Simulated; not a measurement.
# The self-interstitial Zn_i (6-fold void) in ZnO (P6_3mc) at charge +2

Wanted: the geometry of Zn_i (6-fold void) at charge +2 in ZnO (P6_3mc), and the states that it brings. We take a cell of 72 host atoms with 1 Zn put in.

Main program and level: unnamed code; plane-wave PAW DFT, r2SCAN and PBEsol; relaxation and single points of a defect supercell at fixed charge in a uniform background.

## Step 1: Starting point

The cell holds 73 atoms: 37 Zn and 36 O. Cell: a = 9.705 Å, b = 9.705 Å, c = 10.424 Å, α = 90.0°, β = 90.0°, γ = 120.0°. It derives from ZnO (space group P6_3mc). Nearest the centre at fractional (0.667, 0.667, 0.095): Zn73 at 0.00 Å, O68 at 2.11 Å, O60 at 2.11 Å, Zn66 at 2.11 Å, O36 at 2.11 Å, Zn58 at 2.11 Å, Zn34 at 2.11 Å, Zn65 at 2.47 Å. The cell carries charge +2.

The host's dielectric constants go in as inputs: (5.30, 5.30, 5.34) for the electrons alone, (10.07, 10.07, 10.93) with the ions, from a response run on this crystal (DFPT, PBEsol) at that run's own cell.

The cell's shortest repeat is 9.7 Å.

## Step 2: Relaxing the atoms, r2SCAN

Each atom starts 0.05 Å or so off its site in a random direction: a symmetric start keeps its symmetry, and would miss off-centre moves and Jahn–Teller distortions. Forces are taken at one point at (¼, ¼, ¼). The cell holds 2 electrons fewer than the neutral one, with a uniform background that keeps it neutral on the whole.

Input file qp2.relax/input.yaml:

```yaml
crystal:
  lattice:
    - [9.70468648, 0.0, 0.0]
    - [-4.85234324, 8.40450503, 0.0]
    - [0.0, 0.0, 10.424417]
  atoms:
    - { symbol: Zn, position: [0.22222222, 0.11111111, 0.25020876] }
    - { symbol: Zn, position: [0.11111111, 0.22222222, 0.00020876] }
    - { symbol: O, position: [0.22222222, 0.11111111, 0.43994624] }
    - { symbol: O, position: [0.11111111, 0.22222222, 0.18994624] }
    - { symbol: Zn, position: [0.22222222, 0.11111111, 0.75020876] }
    - { symbol: Zn, position: [0.11111111, 0.22222222, 0.50020876] }
    - { symbol: O, position: [0.22222222, 0.11111111, 0.93994624] }
    - { symbol: O, position: [0.11111111, 0.22222222, 0.68994624] }
    - { symbol: Zn, position: [0.22222222, 0.44444444, 0.25020876] }
    - { symbol: Zn, position: [0.11111111, 0.55555556, 0.00020876] }
    - { symbol: O, position: [0.22222222, 0.44444444, 0.43994624] }
    - { symbol: O, position: [0.11111111, 0.55555556, 0.18994624] }
    - { symbol: Zn, position: [0.22222222, 0.44444444, 0.75020876] }
    - { symbol: Zn, position: [0.11111111, 0.55555556, 0.50020876] }
    - { symbol: O, position: [0.22222222, 0.44444444, 0.93994624] }
    - { symbol: O, position: [0.11111111, 0.55555556, 0.68994624] }
    - { symbol: Zn, position: [0.22222222, 0.77777778, 0.25020876] }
    - { symbol: Zn, position: [0.11111111, 0.88888889, 0.00020876] }
    - { symbol: O, position: [0.22222222, 0.77777778, 0.43994624] }
    - { symbol: O, position: [0.11111111, 0.88888889, 0.18994624] }
    - { symbol: Zn, position: [0.22222222, 0.77777778, 0.75020876] }
    - { symbol: Zn, position: [0.11111111, 0.88888889, 0.50020876] }
    - { symbol: O, position: [0.22222222, 0.77777778, 0.93994624] }
    - { symbol: O, position: [0.11111111, 0.88888889, 0.68994624] }
    - { symbol: Zn, position: [0.55555556, 0.11111111, 0.25020876] }
    - { symbol: Zn, position: [0.44444444, 0.22222222, 0.00020876] }
    - { symbol: O, position: [0.55555556, 0.11111111, 0.43994624] }
    - { symbol: O, position: [0.44444444, 0.22222222, 0.18994624] }
    - { symbol: Zn, position: [0.55555556, 0.11111111, 0.75020876] }
    - { symbol: Zn, position: [0.44444444, 0.22222222, 0.50020876] }
    - { symbol: O, position: [0.55555556, 0.11111111, 0.93994624] }
    - { symbol: O, position: [0.44444444, 0.22222222, 0.68994624] }
    - { symbol: Zn, position: [0.55555556, 0.44444444, 0.25020876] }
    - { symbol: Zn, position: [0.44444444, 0.55555556, 0.00020876] }
    - { symbol: O, position: [0.55555556, 0.44444444, 0.43994624] }
    - { symbol: O, position: [0.44444444, 0.55555556, 0.18994624] }
    - { symbol: Zn, position: [0.55555556, 0.44444444, 0.75020876] }
    - { symbol: Zn, position: [0.44444444, 0.55555556, 0.50020876] }
    - { symbol: O, position: [0.55555556, 0.44444444, 0.93994624] }
    - { symbol: O, position: [0.44444444, 0.55555556, 0.68994624] }
    - { symbol: Zn, position: [0.55555556, 0.77777778, 0.25020876] }
    - { symbol: Zn, position: [0.44444444, 0.88888889, 0.00020876] }
    - { symbol: O, position: [0.55555556, 0.77777778, 0.43994624] }
    - { symbol: O, position: [0.44444444, 0.88888889, 0.18994624] }
    - { symbol: Zn, position: [0.55555556, 0.77777778, 0.75020876] }
    - { symbol: Zn, position: [0.44444444, 0.88888889, 0.50020876] }
    - { symbol: O, position: [0.55555556, 0.77777778, 0.93994624] }
    - { symbol: O, position: [0.44444444, 0.88888889, 0.68994624] }
    - { symbol: Zn, position: [0.88888889, 0.11111111, 0.25020876] }
    - { symbol: Zn, position: [0.77777778, 0.22222222, 0.00020876] }
    - { symbol: O, position: [0.88888889, 0.11111111, 0.43994624] }
    - { symbol: O, position: [0.77777778, 0.22222222, 0.18994624] }
    - { symbol: Zn, position: [0.88888889, 0.11111111, 0.75020876] }
    - { symbol: Zn, position: [0.77777778, 0.22222222, 0.50020876] }
    - { symbol: O, position: [0.88888889, 0.11111111, 0.93994624] }
    - { symbol: O, position: [0.77777778, 0.22222222, 0.68994624] }
    - { symbol: Zn, position: [0.88888889, 0.44444444, 0.25020876] }
    - { symbol: Zn, position: [0.77777778, 0.55555556, 0.00020876] }
    - { symbol: O, position: [0.88888889, 0.44444444, 0.43994624] }
    - { symbol: O, position: [0.77777778, 0.55555556, 0.18994624] }
    - { symbol: Zn, position: [0.88888889, 0.44444444, 0.75020876] }
    - { symbol: Zn, position: [0.77777778, 0.55555556, 0.50020876] }
    - { symbol: O, position: [0.88888889, 0.44444444, 0.93994624] }
    - { symbol: O, position: [0.77777778, 0.55555556, 0.68994624] }
    - { symbol: Zn, position: [0.88888889, 0.77777778, 0.25020876] }
    - { symbol: Zn, position: [0.77777778, 0.88888889, 0.00020876] }
    - { symbol: O, position: [0.88888889, 0.77777778, 0.43994624] }
    - { symbol: O, position: [0.77777778, 0.88888889, 0.18994624] }
    - { symbol: Zn, position: [0.88888889, 0.77777778, 0.75020876] }
    - { symbol: Zn, position: [0.77777778, 0.88888889, 0.50020876] }
    - { symbol: O, position: [0.88888889, 0.77777778, 0.93994624] }
    - { symbol: O, position: [0.77777778, 0.88888889, 0.68994624] }
    - { symbol: Zn, position: [0.666667, 0.666667, 0.095078] }
  host:
    repeats: [3, 3, 2]
    atoms:
      - { symbol: Zn, position: [0.66666667, 0.33333333, 0.50041752] }
      - { symbol: Zn, position: [0.33333333, 0.66666667, 0.00041752] }
      - { symbol: O, position: [0.66666667, 0.33333333, 0.87989248] }
      - { symbol: O, position: [0.33333333, 0.66666667, 0.37989248] }
total_charge: 2
basis:
  ecutwfc: 500
  xc_grid: 2
hamiltonian:
  xc: r2scan
  pseudopotentials: { kind: paw, paw: { folder: soft_1 } }
kpoints:
  mp_grid: { grid: [1, 1, 1], shift: [0.25, 0.25, 0.25] }
scf:
  occupations: { method: fixed }
  max_iter: 60
output:
  forces: true
  charged_corrections:
    epsilon: [5.3, 5.3, 5.34]
    static_epsilon: [10.07, 10.07, 10.93]
    defect_position: [0.666667, 0.666667, 0.095078]
relax:
  f_tol: 0.02
  max_steps: 80
  random_displacement: { amplitude: 0.05, seed: 2138 }
checkpoint:
  write: "../qp2.relax.run"
  compress: false
  write_wavefunctions: true
  write_every: 100000
```

Started as:

```bash
dft run input.yaml --threads 4 --pin off --max-ram 15073MiB --backend cpu --events-out ev --progress --plain --runs-dir out
```

Numbers of over 12 decimals in the logs are rounded to 6 here.

The log of the run:

```text
[... repeated set-up lines and file paths are left out, and long positions are rounded to six places ...]
Engine: dft, aarch64-unknown-linux-gnu
Pseudopotentials: kind: paw
Pseudopotential: Zn, paw, valence charge 12, recommended cutoff 500 eV (meta_gga), soft_1/Zn.paw
Pseudopotential: O, paw, valence charge 6, recommended cutoff 500 eV (meta_gga), soft_1/O.paw
Functional definition: r2SCAN
  parameter k0 = 0.174
  parameter k1 = 0.065
  parameter a1 = 4.9479
  exchange = r2scan_x(k0 = k0, k1 = k1, a1 = a1)
  correlation = r2scan_c
Crystal: 73 atoms, lattice volume = 850.248 Å³
Basis set: ecut = 500 eV, 21561 PW (Γ), exchange–correlation on 144×144×160 points (8 copies of the dense FFT grid, shifted against one another)
Bands: 402, of which v1, the nominal top of the filled ones, is band 329 counted from 1 (328 counted from 0)
Symmetry: 1 space group operations
k-points: 1
Non-local potential: Zn, projectors of the file, l = 0: 2, l = 1: 2, l = 2: 3, l = 3: 1
Non-local potential: O, projectors of the file, l = 0: 2, l = 1: 2, l = 2: 1
PAW form: soft (Blöchl's): semilocal exchange-correlation on the pseudo side does not see the compensation charge
PAW frozen core: Zn, regenerated for the run's functional (the file was generated under x = pbe(κ = 0.804, μ = 0.219515), c = pbe(β = 0.066725))
PAW frozen core: O, regenerated for the run's functional (the file was generated under x = pbe(κ = 0.804, μ = 0.219515), c = pbe(β = 0.066725))
PAW one-centre angular grid: Zn, 590 points (default); XC on 160 Gauss nodes
PAW one-centre angular grid: O, 302 points (default); XC on 160 Gauss nodes
Initial density: superposition of atomic densities (chi_scale 0.1, normalization cell, long waves kept (reshape's long-wave potential 0.38 eV rms))
Initial wavefunctions: pseudopotential atomic-orbital guess
Functional: x = r2scan, c = r2scan; τ floored in thin density (d = 2e-4 eV/Å³)
SCF iter   1: F=—  HF=-143578.990083 eV  |F-HF|=—  |Δ(HF+E_count)|=         —  Δρ=1.37e-1  dr2=8.49e1  dr2_τ=1.49e0  ethr=3.10e-3  ⟨swp⟩=5.0  Hψ=1497  notcnv=0  defer=70
preconditioner: auto → Resta (q_TF=auto, 2.614 Å⁻¹)  ε∞=5.7  [insulator: Δε(μ)=1.696 eV  Ē_g=15.027 eV  n_scr=242 (ndim 8)  ℏωp=32.7 eV  f_vac=0.000  ε∞_Penn≈5.7]
SCF iter   2: F=—  HF=-143555.784167 eV  |F-HF|=—  |Δ(HF+E_count)|=    2.32e1  Δρ=3.21e-2  dr2=7.74e0  dr2_τ=3.68e-1  ethr=3.10e-3  ⟨swp⟩=3.0  Hψ=738  notcnv=0  defer=71
SCF iter   3: F=—  HF=-143554.529288 eV  |F-HF|=—  |Δ(HF+E_count)|=    1.25e0  Δρ=2.25e-2  dr2=3.60e0  dr2_τ=7.07e-2  ethr=1.18e-3  ⟨swp⟩=2.0  Hψ=734  notcnv=0  defer=71
SCF iter   4: F=—  HF=-143554.564838 eV  |F-HF|=—  |Δ(HF+E_count)|=   3.55e-2  Δρ=9.31e-3  dr2=3.47e-1  dr2_τ=1.33e-2  ethr=5.47e-4  ⟨swp⟩=3.0  Hψ=629  notcnv=0  defer=71
SCF iter   5: F=—  HF=-143554.850978 eV  |F-HF|=—  |Δ(HF+E_count)|=   2.86e-1  Δρ=4.36e-3  dr2=1.37e-1  dr2_τ=7.12e-3  ethr=5.28e-5  ⟨swp⟩=3.0  Hψ=736  notcnv=0  defer=71
SCF iter   6: F=—  HF=-143554.807016 eV  |F-HF|=—  |Δ(HF+E_count)|=   4.40e-2  Δρ=1.84e-3  dr2=1.60e-2  dr2_τ=1.51e-4  ethr=2.08e-5  ⟨swp⟩=3.0  Hψ=665  notcnv=0  defer=71
SCF iter   7: F=—  HF=-143554.811058 eV  |F-HF|=—  |Δ(HF+E_count)|=   4.04e-3  Δρ=8.14e-4  dr2=3.38e-3  dr2_τ=2.69e-4  ethr=2.43e-6  ⟨swp⟩=2.0  Hψ=664  notcnv=0  defer=71
SCF iter   8: F=—  HF=-143554.810949 eV  |F-HF|=—  |Δ(HF+E_count)|=   1.09e-4  Δρ=3.55e-4  dr2=5.90e-4  dr2_τ=1.24e-5  ethr=5.14e-7  ⟨swp⟩=2.0  Hψ=663  notcnv=0  defer=71
SCF iter   9: F=—  HF=-143554.810935 eV  |F-HF|=—  |Δ(HF+E_count)|=   1.44e-5  Δρ=5.83e-5  dr2=2.50e-5  dr2_τ=1.18e-6  ethr=8.97e-8  ⟨swp⟩=2.0  Hψ=661  notcnv=0  defer=71
SCF iter  10: F=—  HF=-143554.810940 eV  |F-HF|=—  |Δ(HF+E_count)|=   5.41e-6  Δρ=5.03e-5  dr2=1.32e-5  dr2_τ=9.55e-7  ethr=1.52e-9  ⟨swp⟩=4.0  Hψ=1357  notcnv=0
SCF iter  11: F=-143554.810933 eV  HF=-143554.810935 eV  |F-HF|=2.27e-6  |Δ(HF+E_count)|=   4.71e-6  Δρ=2.38e-5  dr2=2.30e-6  dr2_τ=1.15e-7  ethr=1.52e-9  ⟨swp⟩=4.0  Hψ=1357  notcnv=0
SCF 1 converged in 11 iterations: F = -143554.810933 eV  dr2 = 2.30e-6
  greatest PAW one-centre occupation: 0.991 electrons in one spin orbital (limit 2), on the Zn atom at site 72 (counted from 0), in its partial waves of l = 2
relax step   1: F+E_penalty+E_count = -143554.81093297 eV  Δ(F+E_penalty+E_count) = +0.000e0 eV  max|allowed force component| = 4.316e0 eV/Å  Δτ_max = 0.0000 Å  (11 SCF iters, dr2 threshold 1.00e-5 eV, accepted)
[... the SCF cycles and remarks between the steps are left out from here to the last step ...]
relax step   2: F+E_penalty+E_count = -143557.36598383 eV  Δ(F+E_penalty+E_count) = -2.555e0 eV  max|allowed force component| = 2.267e0 eV/Å  Δτ_max = 0.1245 Å  (7 SCF iters, dr2 threshold 1.00e-4 eV, accepted)
relax step   3: F+E_penalty+E_count = -143558.86487127 eV  Δ(F+E_penalty+E_count) = -1.499e0 eV  max|allowed force component| = 3.750e-1 eV/Å  Δτ_max = 0.2000 Å  (7 SCF iters, dr2 threshold 1.00e-4 eV, accepted)
relax step   4: F+E_penalty+E_count = -143558.91736916 eV  Δ(F+E_penalty+E_count) = -5.250e-2 eV  max|allowed force component| = 3.155e-1 eV/Å  Δτ_max = 0.2000 Å  (8 SCF iters, dr2 threshold 8.79e-6 eV, accepted)
relax step   5: F+E_penalty+E_count = -143558.93034201 eV  Δ(F+E_penalty+E_count) = -1.297e-2 eV  max|allowed force component| = 1.021e-2 eV/Å  Δτ_max = 0.0737 Å  (6 SCF iters, dr2 threshold 6.22e-6 eV, accepted)
iter 1 solved again at ethr=8.40e-10 eV; its pass at ethr=3.10e-3 eV (dr2=5.53e-6 eV) is discarded
SCF iter   1: F=—  HF=-143558.930346 eV  |F-HF|=—  |Δ(HF+E_count)|=         —  Δρ=2.46e-5  dr2=5.53e-6  dr2_τ=2.70e-7  ethr=8.40e-10  ⟨swp⟩=1.0  Hψ=1018  notcnv=0  defer=67
SCF iter   2: F=—  HF=-143558.930345 eV  |F-HF|=—  |Δ(HF+E_count)|=   8.34e-7  Δρ=1.03e-5  dr2=1.75e-6  dr2_τ=5.99e-8  ethr=8.40e-10  ⟨swp⟩=2.0  Hψ=663  notcnv=0  defer=67
SCF iter   3: F=—  HF=-143558.930345 eV  |F-HF|=—  |Δ(HF+E_count)|=   3.06e-8  Δρ=7.03e-6  dr2=8.96e-7  dr2_τ=1.13e-8  ethr=2.67e-10  ⟨swp⟩=2.0  Hψ=450  notcnv=0  defer=67
SCF iter   4: F=-143558.930345 eV  HF=-143558.930345 eV  |F-HF|=8.94e-8  |Δ(HF+E_count)|=   8.59e-9  Δρ=3.66e-6  dr2=9.13e-8  dr2_τ=8.09e-9  ethr=1.52e-11  ⟨swp⟩=3.0  Hψ=1405  notcnv=0
SCF 6 converged in 4 iterations: F = -143558.930345 eV  dr2 = 9.13e-8
relax step   6: F+E_penalty+E_count = -143558.93034508 eV  Δ(F+E_penalty+E_count) = -3.069e-6 eV  max|allowed force component| = 1.023e-2 eV/Å  Δτ_max = 0.0000 Å  (4 SCF iters, accepted)
NSCF: frozen V_eff on 1 k-points
the band table was solved once a step of the walk had ended and its energy, with any forces and stress, was formed, with the checks that follow a solve (1526 applications of the Hamiltonian). They found nothing against the state; [...]
iter 1 solved again at ethr=1.39e-11 eV; its pass at ethr=3.10e-3 eV (dr2=9.15e-8 eV) is discarded
SCF iter   1: F=—  HF=-143558.930345 eV  |F-HF|=—  |Δ(HF+E_count)|=         —  Δρ=3.65e-6  dr2=9.11e-8  dr2_τ=8.08e-9  ethr=1.39e-11  ⟨swp⟩=1.0  Hψ=1118  notcnv=0
SCF iter   2: F=-143558.930345 eV  HF=-143558.930345 eV  |F-HF|=5.44e-9  |Δ(HF+E_count)|=   2.29e-8  Δρ=9.34e-7  dr2=1.13e-8  dr2_τ=1.21e-9  ethr=1.38e-11  ⟨swp⟩=4.0  Hψ=1271  notcnv=0
SCF 7 converged in 2 iterations: F = -143558.930345 eV  dr2 = 1.13e-8
NSCF: frozen V_eff on 1 k-points
the band table was solved once a step of the walk had ended and its energy, with any forces and stress, was formed, with the checks that follow a solve (1123 applications of the Hamiltonian). They found nothing against the state; [...]
SCF converged after 2 iterations
Free energy (F): -143558.930345 eV
Harris-Foulkes:  -143558.930345 eV  (|F-HF|=5.44e-9)
Internal energy: -143558.930345 eV  (E = F + TS)
E sigma→0 (E₀):  -143558.930345 eV
Fermi energy:    6.991476 eV
--- Per-component energies (eV) ---
  E_band       = 1007.961939
  E_kinetic    = 11467.919268
  E_local      = -81557.061924  (includes V_loc(G=0)·N_el)
  E_nonlocal   = 32627.343268
  E_hartree    = 30774.204582
  E_xc         = -5100.192672
  E_vxc        = -5515.468229  (∫ρ·V_xc dr)
  E_paw        = -76912.977706  (= ΣΔE_a)
  E_vpaw       = -17887.012887  (= ΣTr[D̂ρ^β])
  E_aug_tail   = 0.011851  (compensation charges beyond the density's cutoff)
  E_vtau       = 323.825481  (kinetic-family band-sum trace: ∫τ·v_τ [+ j·A + Jᵃ·Aᵃ] dr)
  E_ewald      = -54850.270308
  E_core_change = -7.906705  (= ΣΔE_core)
  E_smearing   = -0.000000  (= −TS)
  E_closure    = 0.000000  (closes the sum)
  E_deformation_potential = 28.810598  (in the stress; not in F)
  Σ components = -143558.930345   (vs F -143558.930345, Δ=0.00e0)
--- Forces (eV/Å), atoms counted from 1 ---
  atom   1  Zn    -0.00122463     0.00109869     0.00259072
  atom   2  Zn    -0.00528255     0.00479765    -0.00113443
  [... 30 atoms left out ...]
  atom  33  Zn     0.00175884    -0.00046424     0.00246993
  atom  34  Zn    -0.00031408     0.00265377     0.00764551
  [... 1 atom left out ...]
  atom  36  O      0.00055615     0.00238703    -0.00844512
  [... 4 atoms left out ...]
  atom  41  Zn     0.00153787    -0.00245122     0.00060998
  [... 16 atoms left out ...]
  atom  58  Zn    -0.00384423     0.00312617     0.00785364
  [... 1 atom left out ...]
  atom  60  O     -0.00280480     0.00152931    -0.00958894
  [... 4 atoms left out ...]
  atom  65  Zn     0.00102973    -0.00062445     0.00296617
  atom  66  Zn    -0.00185844    -0.00055486     0.00857682
  [... 1 atom left out ...]
  atom  68  O     -0.00052892    -0.00085736    -0.00905311
  [... 4 atoms left out ...]
  atom  73  Zn     0.00010499    -0.00058612    -0.00474611
  max |Σ_I F_I| component: 9.51e-3 eV/Å
--- Charged-cell corrections in eV (Makov–Payne, q = +2.000 e, ε = [10.070, 10.070, 10.930]) ---
  F (periodic)     = -143558.930345  (uncorrected; the corrections below are reported, never added to it)
  E_corr1          = +0.837245  (monopole, q²α_M/2ε̄L, of the cell on which ε is isotropic)
  F Makov-Payne    = -143558.093100  (F + E_corr1; no measured alignment; for a localised charge, not one spread in a band: unchecked)
  no potential alignment in this run, which stands beside a crystal: run the host's input off dft write-host-input, and read the two finished runs by dft place-levels (neither reads a slab, a wire or a sheet, whose cell leaves a vacuum)
--- Band table (eV) ---
  k-point 0: bands = ["-12.1143", "-11.9368", "-11.8173", "-11.7742", [... 394 left out ...] "17.8479", "17.8937", "17.9677", "18.0420"]
--- Relaxed structure (6 steps of the walk, 6 accepted, 0 SCFs on fresh bases) ---
  F+E_penalty+E_count = -143558.93034508 eV   max|allowed force component| = 1.023e-2 eV/Å
  atoms:
    - { symbol: Zn, position: [0.222204, 0.110087, 0.252144] }
    - { symbol: Zn, position: [0.111644, 0.220647, 0.001770] }
    [... 30 atoms left out ...]
    - { symbol: Zn, position: [0.547251, 0.427202, 0.265760] }
    - { symbol: Zn, position: [0.419025, 0.543825, -0.018933] }
    [... 1 atom left out ...]
    - { symbol: O, position: [0.453879, 0.559969, 0.186692] }
    [... 4 atoms left out ...]
    - { symbol: Zn, position: [0.546955, 0.785522, 0.265342] }
    [... 16 atoms left out ...]
    - { symbol: Zn, position: [0.789598, 0.542389, -0.019944] }
    [... 1 atom left out ...]
    - { symbol: O, position: [0.772866, 0.559379, 0.187087] }
    [... 4 atoms left out ...]
    - { symbol: Zn, position: [0.905132, 0.785019, 0.265800] }
    - { symbol: Zn, position: [0.788482, 0.913371, -0.019030] }
    [... 1 atom left out ...]
    - { symbol: O, position: [0.772482, 0.878611, 0.186702] }
    [... 4 atoms left out ...]
    - { symbol: Zn, position: [0.666882, 0.665695, 0.100447] }
```

Run time: 3.2 min. Hardware: 4 threads of Arm Neoverse V2, shared host; peak memory 2.8 GiB; 12 min of CPU time.

Step by step:

| step | energy less that of the first step (eV) | largest force component (eV/Å) |
| --- | --- | --- |
| 1 | 0.0000 | 4.3165 |
| 2 | -2.5551 | 2.2670 |
| 3 | -4.0539 | 0.3750 |
| 4 | -4.1064 | 0.3155 |
| 5 | -4.1194 | 0.0102 |
| 6 | -4.1194 | 0.0102 |

The atoms that moved most (Å, from the sites as typed, ahead of the random displacement, the mean shift of all atoms taken out):

| atom | dx | dy | dz | length |
| --- | --- | --- | --- | --- |
| Zn58 | 0.183 | -0.107 | -0.216 | 0.303 |
| Zn66 | -0.011 | 0.209 | -0.207 | 0.294 |
| Zn34 | -0.186 | -0.095 | -0.206 | 0.293 |
| Zn65 | 0.126 | 0.064 | 0.156 | 0.211 |
| Zn33 | 0.007 | -0.142 | 0.156 | 0.211 |
| Zn41 | -0.117 | 0.068 | 0.152 | 0.203 |
| O63 | 0.108 | -0.062 | -0.079 | 0.148 |
| O55 | 0.000 | 0.123 | -0.077 | 0.145 |

The largest force component ends at 0.0102 eV/Å, within the tolerance of 0.02 eV/Å. The energy fell by 4.12 eV, counted from the randomly displaced start.

Neighbours of Zn73 at the end:

| atom | distance (Å) |
| --- | --- |
| O60 | 2.000 |
| O68 | 2.003 |
| O36 | 2.003 |
| O71 | 2.394 |
| O39 | 2.397 |
| Zn58 | 2.419 |
| Zn66 | 2.426 |
| Zn34 | 2.427 |
| O47 | 2.429 |

(Part 1 of 2 ends here.)

[Logs are printed without paths, hosts, clocks, repeated set-up lines and the standing remarks that a program may print on its own settings, such as how far it seeks lower states.]

[Hosts, paths, dates, database ids (printed as entryN), source tags and the programs' standing remarks are cut or masked in the printed files.]

[A defect's name tells the site on which it was built; relaxed atoms can leave that site.]

[For some hosts the program warned that the k-mesh of the response run may be too coarse for force constants and the static dielectric constant; such warnings are not shown here.]
